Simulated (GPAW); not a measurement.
# Quasiparticle gap of HgS (P3_221) in GPAW, part 2 of 2

How does a plane-wave GW calculation on HgS (P3_221) run from the first input to the gap?

GPAW 26.7.0; PBE and many-body steps on it, plane waves. Known limits of the many-body steps: not at the basis limit; no spin-orbit coupling; coarse k mesh.

So far. Step 3 (Bands along the symmetry lines): The gap is 1.696 eV, −0.001 eV from the run before at this level. Step 4 (Empty states on the mesh, 3×3×2 mesh, 143 bands): On this mesh the gap is 1.712 eV.

## (5) Screening and self-energy, 3×3×2 mesh, 133 bands, screening to 50 eV

Now the one-shot GW correction: screening in the RPA, then the self-energy of the levels asked for.

This step: G0W0 on PBE, plane waves, PAW.

Input file run.py:

```python
import json
import numpy as np
from gpaw.mpi import world
from gpaw.response.g0w0 import G0W0

gw = G0W0('full.gpw',
    filename='gw',
    kpts=[0, 1],
    bands=(34, 38),
    ecut=50,
    nbands=133,
    integrate_gamma='WS',
    ppa=True)
gw.calculate()
res = {mode: {k: v for k, v in r.items() if k != 'sigma_eskwn'}
       for mode, r in gw.all_results.items()}

if world.rank == 0:
    with open('result.json', 'w') as f:
        json.dump(res, f, default=lambda x: x.tolist())
```

Started as:

```sh
$ mpirun -n 8 gpaw python run.py
```

Numbers of over 12 decimals in the logs are rounded to 6 here.

The log of the run:

```text
Using integrator: PointIntegrator
FrequencyGridDescriptor(from 0.000+0.000j to 0.000+27.211j eV, 2 points)
Nonperiodic BCs:  [False False False]
Using integrator: PointIntegrator
FrequencyGridDescriptor(from 0.000+0.000j to 0.000+27.211j eV, 2 points)
Nonperiodic BCs:  [False False False]
  ___  _ _ _
 |   || | | |
 | | || | | |
 |__ ||_____|
 |___|

BZ k-points: Symmetries present (total): 2

  [... matrices ...]
18 k-points: 3 x 3 x 2 Monkhorst-Pack grid + [0.000000,0.000000,1/4]
8 k-points in the irreducible part of the Brillouin zone
       k-points in crystal coordinates                weights
   0:     0.00000000    0.00000000    0.00000000          1/18
   1:     0.00000000    0.00000000    0.50000000          1/18
   2:     0.33333333   -0.33333333    0.00000000          2/18
   3:     0.33333333   -0.33333333    0.50000000          2/18
   4:     0.33333333    0.00000000    0.00000000          4/18
   5:     0.33333333    0.00000000    0.50000000          4/18
   6:     0.33333333    0.33333333    0.00000000          2/18
   7:     0.33333333    0.33333333    0.50000000          2/18

Distributing spins, k-points and bands (1 x 2 x 4) over 8 processes
Number of blocks: 1

Quasi particle states:
k-points (IBZ indices): [0, 1]
Band range: (34, 38)
  [... matrices ...]
Computational parameters:
Plane wave cut-off: 50 eV
Number of bands: 133
Coulomb cutoff: None
Broadening: 0.1 eV

fxc modes: GW
Kernel: RPA
Using Godby-Needs plasmon-pole approximation:
  Fitting energy: i*E0, E0 = 1.000 Hartree
Summing all q:

Calculating screened Coulomb potential
No Coulomb truncation
FrequencyGridDescriptor(from 0.000+0.000j to 0.000+27.211j eV, 2 points)
Removing empty qpoint cache files...

Calculating chi0 body with:
    Ground state adapter containing:
    Number of spins: 1
    Number of kpoints: 18
    Number of irreducible kpoints: 8
    Number of completely occupied states: 36
    Number of partially occupied states: 36
    Occupied states memory: 15.1875 M / cpu

    Linear response parametrization:
    q_c: [0.0, 0.0, 0.0]
    Number of frequency points: 2
    Planewave cutoff: 50.0
    Number of bands: 133
    Number of planewaves: 149
    Broadening (eta): 1e-06
    comm.size: 8
    kncomm.size: 8
    blockcomm.size: 1

    Memory estimate of potentially large arrays:
        chi0_wGG: 0.677521 M / cpu
Integrating chi0 body.

Symmetries of q_c:
    Direct symmetries (Uq -> q): 2
    Indirect symmetries (TUq -> q): 2
In total 4 allowed symmetries.

  [... matrices ...]
8 groups of equivalent kpoints. 55.555556% reduction.

Integral kind: response function
Integrating chi0 head and wings.

Symmetries of q_c:
    Direct symmetries (Uq -> q): 2
    Indirect symmetries (TUq -> q): 2
In total 4 allowed symmetries.

  [... matrices ...]
8 groups of equivalent kpoints. 55.555556% reduction.

Integral kind: response function wings

Calculating chi0 body with:
    Ground state adapter containing:
    Number of spins: 1
    Number of kpoints: 18
    Number of irreducible kpoints: 8
    Number of completely occupied states: 36
    Number of partially occupied states: 36
    Occupied states memory: 15.1875 M / cpu

[... the further q-points ...]

Results:
f:      Occupation numbers
eps:     KS-eigenvalues [eV]
vxc:     KS vxc [eV]
exx:     Exact exchange [eV]
sigma:   Self-energies [eV]
dsigma:  Self-energy derivatives
Z:       Renormalization factors
qp:      QP-energies [eV]

k-point 0 (0): (0.000, 0.000, 0.000)                GW
band       f     eps     vxc     exx   sigma  dsigma       Z      qp
                                                                   GW
  34   1.000   2.929 -16.765 -19.931   2.899  -0.287   0.777   2.722
  35   1.000   2.929 -16.765 -19.931   2.899  -0.287   0.777   2.722
  36   0.000   4.652 -17.660 -14.468  -2.181  -0.247   0.802   5.463
  37   0.000   6.408 -13.493  -9.459  -3.130  -0.236   0.809   7.140

k-point 1 (1): (0.000, 0.000, 0.500)                GW
band       f     eps     vxc     exx   sigma  dsigma       Z      qp
                                                                   GW
  34   1.000   2.940 -16.909 -20.091   2.906  -0.286   0.777   2.726
  35   1.000   2.940 -16.909 -20.091   2.906  -0.286   0.778   2.725
  36   0.000   5.447 -16.869 -13.052  -2.654  -0.249   0.801   6.379
  37   0.000   5.447 -16.869 -13.052  -2.654  -0.249   0.801   6.379
```

Wall time 16 s (8 MPI ranks of AMD EPYC 9B45 (Zen 5), shared host); peak memory 3.1 GiB.

This step gave:

```
G0W0 gap on the points computed              : 2.737 eV
least direct G0W0 gap on the computed points : 2.741 eV
Z at the valence top                         : 0.7775
Z at the conduction bottom                   : 0.8021
starting gap on the mesh                     : 1.712 eV
k of the valence top                         : 0, 0, 0.5
k of the conduction bottom                   : 0, 0, 0
```

The gap on the mesh goes from 1.71 eV to 2.74 eV, a correction of +1.03 eV.

Limits: finite bands, cutoff and mesh; no spin-orbit coupling; coarse k mesh. v1 is the top filled band, c1 the lowest empty one. The levels before and after the correction (eV, zero at the valence-band top of each column):

|  | conduction bottom | valence top |
| --- | --- | --- |
| Kohn-Sham | 1.71 | 0.00 |
| G0W0 | 2.74 | 0.00 |

|  | level | energy (eV) |
| --- | --- | --- |
| Kohn-Sham | Γ v2-v1 | -0.011 |
| Kohn-Sham | Γ c1 | 1.712 |
| Kohn-Sham | Γ c2 | 3.468 |
| Kohn-Sham | (0 0 0.5) v2-v1 | 0.000 |
| Kohn-Sham | (0 0 0.5) c1-c2 | 2.507 |
| G0W0 | Γ v2-v1 | -0.004 |
| G0W0 | Γ c1 | 2.737 |
| G0W0 | Γ c2 | 4.414 |
| G0W0 | (0 0 0.5) v2-v1 | 0.000 |
| G0W0 | (0 0 0.5) c1-c2 | 3.654 |

## (6) Where the time went

Times are wall times on 8 MPI ranks of AMD EPYC 9B45 (Zen 5), shared host, good to a factor of about two.

| step | time | share | memory (GiB) |
| --- | --- | --- | --- |
| ground state | 14 s | 25 % | 1.8 |
| bands along the symmetry lines | 15 s | 28 % | 2 |
| empty states on the mesh | 10 s | 19 % | 2.0 |
| screening and self-energy | 16 s | 29 % | 3.1 |

## (7) What came out

- PBE gap: 1.70 eV, indirect (only 27 meV under the direct gap)
- G0W0 gap on the mesh: 2.74 eV
- GW settings: 3×3×2 mesh, 133 bands, screening to 50 eV, Godby-Needs plasmon pole
- known limits: not at the basis limit; no spin-orbit coupling; coarse k mesh

G0W0 moves the gap on the mesh from 1.71 eV to 2.74 eV (+1.03 eV), with Z of 0.78 and 0.80 at the edges. Only 2 of the mesh's irreducible points were corrected, so a valley elsewhere could overtake. Bands and cutoff are finite, so the gap is not at the basis limit. The miss can reach some tenths of an eV and take either sign; the mesh is an error of its own. These stock PAW sets were not made for GW. In the G0W0 run levels were corrected at 2 k points alone, so a gap called «on the mesh» is the least over those, and an edge elsewhere would be missed. The 3×3×2 mesh is coarse for this cell, which bears on the long-range parts of exchange and screening. The many-body steps are scalar-relativistic: spin-orbit coupling is not in them.

[Paths, hosts, dates, memory and timing lines, banners, echoed tables and standing remarks are left out of the program output.]

[Logs are printed without paths, hosts, clocks, repeated set-up lines and the standing remarks that a program may print on its own settings, such as how far it seeks lower states.]

[Runs of the session that timed out or met a known fault of the program may be left out.]

[Hosts, paths, dates, database ids (printed as entryN), source tags and the programs' standing remarks are cut or masked in the printed files.]
